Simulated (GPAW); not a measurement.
## Local fields in the dielectric function of GaN (P6_3mc)

Wanted: the dielectric function of GaN (P6_3mc), with cost.

Main program and level: GPAW 26.7.0; PBE and many-body steps on it, plane waves.

The database entry behind the starting cell differs from later determinations by our own check (about 0.3 % short, ideal inner coordinate), so it need not match the best structure at ambient conditions.

## 1. The starting structure

Symmetry: P6_3mc, No. 186, hexagonal system. The conventional cell has a = 3.180 Å, b = 3.180 Å, c = 5.166 Å, α = 90.00°, β = 90.00°, γ = 120.00°. Ga has 4 N at 1.94 to 1.95 Å nearest. Nearest to N lie 4 Ga at 1.94 to 1.95 Å. Farther neighbours and most contacts between anions are not listed.

Structure file:

```cif
data_structure
_symmetry_space_group_name_H-M 'P6_3mc'
_symmetry_Int_Tables_number 186
_cell_length_a 3.1800
_cell_length_b 3.1800
_cell_length_c 5.1660
_cell_angle_alpha 90.000
_cell_angle_beta 90.000
_cell_angle_gamma 120.000
_cell_volume 45.24
loop_
_atom_site_label
_atom_site_type_symbol
_atom_site_symmetry_multiplicity
_atom_site_Wyckoff_symbol
_atom_site_fract_x
_atom_site_fract_y
_atom_site_fract_z
_atom_site_occupancy
Ga1 Ga 2 b 0.33333 0.66667 0.00000 1
N1 N 2 b 0.33333 0.66667 0.37500 1
```

The cell and positions come from the Crystallography Open Database and are kept as given unless a step says otherwise.

## 2. Empty states on the mesh, 9×9×6 mesh, 60 bands

This step: GPAW 26.7.0; DFT, PBE, plane waves, PAW.

The sums over transitions need many empty states on a uniform mesh; this step solves for them.

Input file run.py:

```python
import json
import numpy as np
from gpaw.mpi import world
from gpaw import GPAW

calc = GPAW('gs.gpw').fixed_density(kpts={'size': (9, 9, 6), 'gamma': True},
    nbands=70,
    convergence={'bands': 60},
    txt='nscf.txt')
calc.write('full.gpw', mode='all')
res = {}
kpts = calc.get_ibz_k_points()
res['kpts'] = kpts
res['eigenvalues'] = [calc.get_eigenvalues(kpt=k) for k in range(len(kpts))]
res['n_electrons'] = calc.get_number_of_electrons()

if world.rank == 0:
    with open('result.json', 'w') as f:
        json.dump(res, f, default=lambda x: x.tolist())
```

The run is started by

```bash
$ mpirun -n 8 gpaw python run.py
```

Numbers of over 12 decimals in the logs are rounded to 6 here.

The log of the run:

```text
Diagonalizing LCAO Hamiltonian
Converting LCAO to pw mode
convergence criteria:
- Maximum integral of absolute [eigenst]ate change: 4e-08 eV^2 / valence electron
maximum number of iterations: 100

SCF iterations
|iter     |     time |      energy | eigst |  dens |
|iter:   1|  |             | +4.08 |       |
|iter:   2|  |             | +2.76 |       |
|iter:   3|  |             | +1.40 |       |
[...]
|iter:  12|  |             | -6.49 |       |
|iter:  13|  |             | -6.98 |       |
|iter:  14|  |             | -7.45c|       |
SCF steps: 14
  __  _  _
 | _ |_)|_||  |
 |__||  | ||/\| - 26.7.0

Input parameters:
  mode=PW(ecut=600.0),
  convergence={'bands': 60},
  gpts=array([18, 18, 30]),
  kpts=MonkhorstPack(size=(9, 9, 6), gamma=True),
  maxiter=100,
  nbands=70,
  occupations=Occupations(name='fermi-dirac', width=0.001, fixmagmom=False),
  parallel={},
  xc=XC(name='PBE')
# Writing to full.gpw (mode='all')
  [... matrices ...]

timing:  # [seconds]
  Total: 0.052  # ━━━━━━━━━━━━━━━━━━━━━━━━━━━━━━━━━━━━━━━━━━━━━━━━━━━━━━━━━━━
```

It took 18 s on 8 MPI ranks of Arm Neoverse V2, shared host; peak memory 1.4 GiB.

This step gave:

- gap: 2.050 eV
- k of the valence top: 0, 0, 0
- k of the conduction bottom: 0, 0, 0
- least direct gap: 2.050 eV
- k points computed: 62
- lowest point of the top converged band, above the valence top: 51.0835 eV

On this mesh the gap is 2.050 eV.

## 3. RPA response

The response function is computed on a frequency grid, with local fields up to the given cutoff.

This step: linear response, RPA, on PBE, plane waves, PAW.

Input file run.py:

```python
import json
import numpy as np
from gpaw.mpi import world
from gpaw.response.df import DielectricFunction

df = DielectricFunction('full.gpw',
    ecut=50,
    nbands=60,
    eta=0.2,
    frequencies={'type': 'nonlinear', 'domega0': 0.05, 'omega2': 10.0},
    intraband=False,
    txt='df.txt')
res = {'optical': {}, 'eels': []}
for d in 'xz':
    y0, y = df.get_dielectric_function(direction=d, xc='RPA', filename=None)
    res['optical'][d] = [y0.real, y0.imag, y.real, y.imag]
res['w'] = df.get_frequencies()
for q_c in [[0.1111111111, 0, 0], [0.2222222222, 0, 0], [0.4444444444, 0, 0], [0.7777777778, 0, 0], [1.2222222222, 0, 0]]:
    res['eels'].append(df.get_eels_spectrum(q_c=q_c, xc='RPA', filename=None))

if world.rank == 0:
    with open('result.json', 'w') as f:
        json.dump(res, f, default=lambda x: x.tolist())
```

The run is started by

```bash
$ mpirun -n 8 gpaw python run.py
```

The log of the run:

```text
Using integrator: PointIntegrator
NonLinearFrequencyDescriptor(from 0.000 to 72.321 eV, 363 points)
Nonperiodic BCs:  [False False False]
Using integrator: PointIntegrator
NonLinearFrequencyDescriptor(from 0.000 to 72.321 eV, 363 points)
Nonperiodic BCs:  [False False False]

Calculating chi0 body with:
    Ground state adapter containing:
    Number of spins: 1
    Number of kpoints: 486
    Number of irreducible kpoints: 62
    Number of completely occupied states: 8
    Number of partially occupied states: 8
    Occupied states memory: 1.1865234375 M / cpu

    Linear response parametrization:
    q_c: [0.0, 0.0, 0.0]
    Number of frequency points: 363
    Planewave cutoff: 50.0
    Number of bands: 60
    Number of planewaves: 35
    Broadening (eta): 0.2
    comm.size: 8
    kncomm.size: 8
    blockcomm.size: 1

    Memory estimate of potentially large arrays:
        chi0_wGG: 6.785202 M / cpu
Integrating chi0 body.

Symmetries of q_c:
    Direct symmetries (Uq -> q): 6
    Indirect symmetries (TUq -> q): 6
In total 12 allowed symmetries.

  [... matrices ...]
62 groups of equivalent kpoints. 87.242798% reduction.

Integral kind: spectral function

Calculating chi0 optical extensions with:
    Ground state adapter containing:
    Number of spins: 1
    Number of kpoints: 486
    Number of irreducible kpoints: 62
    Number of completely occupied states: 8
    Number of partially occupied states: 8
    Occupied states memory: 1.1865234375 M / cpu

    Linear response parametrization:
    Number of frequency points: 363
    Planewave cutoff: 50.0
    Number of bands: 60
    Number of planewaves: 35
    Broadening (eta): 0.2
Integrating chi0 head and wings.

Symmetries of q_c:
    Direct symmetries (Uq -> q): 6
    Indirect symmetries (TUq -> q): 6
In total 12 allowed symmetries.

  [... matrices ...]
62 groups of equivalent kpoints. 87.242798% reduction.

Integral kind: spectral function wings

Calculating chi0 body with:
    Ground state adapter containing:
    Number of spins: 1
    Number of kpoints: 486
    Number of irreducible kpoints: 62
    Number of completely occupied states: 8
    Number of partially occupied states: 8
    Occupied states memory: 1.1865234375 M / cpu

    Linear response parametrization:
    q_c: [0.1111111111, 0.0, 0.0]
    Number of frequency points: 363
    Planewave cutoff: 50.0
    Number of bands: 60
    Number of planewaves: 35
    Broadening (eta): 0.2
    comm.size: 8
    kncomm.size: 8
    blockcomm.size: 1

    Memory estimate of potentially large arrays:
        chi0_wGG: 6.785202 M / cpu
Integrating chi0 body.

Symmetries of q_c:
    Direct symmetries (Uq -> q): 2
    Indirect symmetries (TUq -> q): 0
In total 2 allowed symmetries.

  [... matrices ...]
270 groups of equivalent kpoints. 44.444444% reduction.

Integral kind: spectral function

[... 4 further calls ...]
```

The job ended after 16 s (8 MPI ranks; peak memory 1.9 GiB).

This step gave:

* ε at zero frequency: 5.562
* the same without local fields: 5.778

The static value is 5.56.

The ε₂ has structure finer than the step of the table below, so its rows give means over 1 eV, whole bins alone (the curve runs from 0 to 39.8 eV). Peaks (eV: height): xx, no local fields 6.6: 7.75, 7.8: 8.17, 9.2: 7.42, 11.4: 6.28; xx, local fields 6.6: 7.58, 7.8: 7.32, 9.2: 6.17, 11.6: 5.14; zz, no local fields 4.8: 3.42, 6.0: 8.84, 7.6: 7.53, 10.8: 7.73; zz, local fields 4.8: 3.53, 6.0: 8.86, 7.0: 7.19, 11.6: 6.00.

RPA, broadening 0.2 eV. Table of ε₂ by photon energy; means over each step:

```
photon energy (eV)  xx, no local fields  xx, local fields  zz, no local fields  zz, local fields
                 1               0.0891            0.0903               0.0839            0.0843
                 2                0.597             0.615                0.566             0.578
                 3                 1.28              1.33                 1.33              1.36
                 4                 1.63              1.71                 1.72              1.77
                 5                 2.91              3.02                 2.83              2.88
                 6                 5.61              5.62                 7.03              6.99
                 7                 6.58              6.26                 7.08              6.83
                 8                 6.79              6.08                 6.12              5.53
                 9                 6.32              5.26                 4.56              3.89
                10                 5.03              4.04                 5.01              3.70
                11                 5.59              4.13                 7.02              5.40
                12                 4.95              4.74                 4.88              5.21
                13                 2.65              3.08                 2.30              2.64
                14                 1.94              2.16                 1.79              1.89
                15                 1.31              1.50                 1.51              1.64
                16                0.987              1.11                 1.05              1.22
                17                0.793             0.881                0.684             0.775
                18                0.510             0.562                0.487             0.525
                19                0.482             0.517                0.481             0.512
                20                0.390             0.422                0.434             0.448
                21                0.349             0.364                0.372             0.393
                22                0.318             0.323                0.321             0.331
                23                0.262             0.264                0.322             0.334
                24                0.224             0.214                0.249             0.252
                25                0.250             0.229                0.193             0.181
                26                0.242             0.232                0.146             0.135
                27                0.210             0.196                0.141             0.115
                28                0.170             0.153                0.149             0.123
                29                0.160             0.113                0.193             0.133
                30                0.196             0.137                0.254             0.163
                31                0.197             0.163                0.234             0.207
                32                0.171             0.176                0.171             0.202
                33                0.142             0.152                0.139             0.156
                34                0.141             0.148                0.140             0.153
                35                0.136             0.150                0.119             0.133
                36                0.119             0.141                0.118             0.144
                37                0.111             0.141               0.0928             0.129
                38                0.116             0.142               0.0868             0.114
                39                0.112             0.145               0.0977             0.119
```

Optical limit, local fields. Table of loss function by energy loss; read off at these points:

```
energy loss (eV)       xx       zz
             0.0        0        0
             1.0  0.00239  0.00223
             2.0   0.0242   0.0192
             3.0   0.0393   0.0320
             4.0   0.0365   0.0321
             5.0   0.0558   0.0663
             6.0   0.0800   0.0746
             7.0    0.141    0.115
             8.0    0.150    0.178
             9.0    0.148    0.223
            10.0    0.256    0.246
            11.0    0.224    0.158
            12.0    0.205    0.163
            13.0    0.236    0.232
            14.0    0.356    0.425
            15.0    0.386    0.434
            16.0    0.521    0.458
            17.0    0.728    0.635
            18.0     1.05     1.27
            19.0     1.58     1.63
            20.0     2.31     2.16
            20.8     2.80     2.35
            21.0     2.77     2.43
            21.4     2.51     2.99
            22.0     2.67     2.53
            23.0     2.28     2.18
            24.0     1.41     2.37
            25.0     1.08     1.49
            26.0    0.949    0.835
            27.0    0.837    0.453
            28.0    0.634    0.408
            29.0    0.333    0.351
            30.0    0.343    0.360
            31.0    0.355    0.430
            32.0    0.389    0.492
            33.0    0.325    0.359
            34.0    0.296    0.330
            35.0    0.301    0.275
            36.0    0.264    0.282
            37.0    0.261    0.265
            38.0    0.253    0.220
            39.0    0.260    0.213
```

The -Im 1/eps(q) has structure finer than the step of the table below, so its rows give means over 2 eV, whole bins alone (the curve runs from 0 to 39.8 eV). Peaks (eV: height): q = 0.254 1/A 22.0: 2.74; q = 0.507 1/A 22.2: 2.29; q = 1.014 1/A 22.2: 1.25, 27.0: 1.33; q = 1.775 1/A 22.0: 0.500, 31.6: 0.769.

RPA, local fields; q along the first reciprocal vector. -Im 1/eps(q) against energy loss; means over each step:

```
energy loss (eV)  q = 0.254 1/A  q = 0.507 1/A  q = 1.014 1/A  q = 1.775 1/A  q = 2.789 1/A
               2        0.00693        0.00291        0.00164        0.00113         5.8e-4
               4         0.0387         0.0243        0.00595        0.00515        0.00332
               6         0.0715         0.0599         0.0361         0.0255         0.0191
               8          0.141          0.131         0.0943         0.0680         0.0424
              10          0.218          0.180          0.139          0.107         0.0587
              12          0.213          0.220          0.225          0.174         0.0766
              14          0.332          0.341          0.342          0.239         0.0777
              16          0.558          0.589          0.579          0.294         0.0817
              18           1.12           1.06          0.721          0.285          0.102
              20           2.18           1.67          0.834          0.362          0.126
              22           2.47           2.08           1.13          0.456          0.180
              24           1.41           1.53           1.05          0.400          0.185
              26          0.954           1.06           1.12          0.504          0.219
              28          0.587          0.712           1.10          0.628          0.224
              30          0.331          0.426          0.730          0.655          0.243
              32          0.376          0.424          0.618          0.722          0.262
              34          0.335          0.381          0.512          0.653          0.257
              36          0.317          0.341          0.418          0.580          0.286
              38          0.329          0.341          0.373          0.534          0.306
```

[end of part 1 of 2]

[Paths, hosts, dates, memory and timing lines, banners, echoed tables and standing remarks are left out of the program output.]

[Logs are printed without paths, hosts, clocks, repeated set-up lines and the standing remarks that a program may print on its own settings, such as how far it seeks lower states.]

[Runs of the session that timed out or met a known fault of the program may be left out.]

[Hosts, paths, dates, database ids (printed as entryN), source tags and the programs' standing remarks are cut or masked in the printed files.]
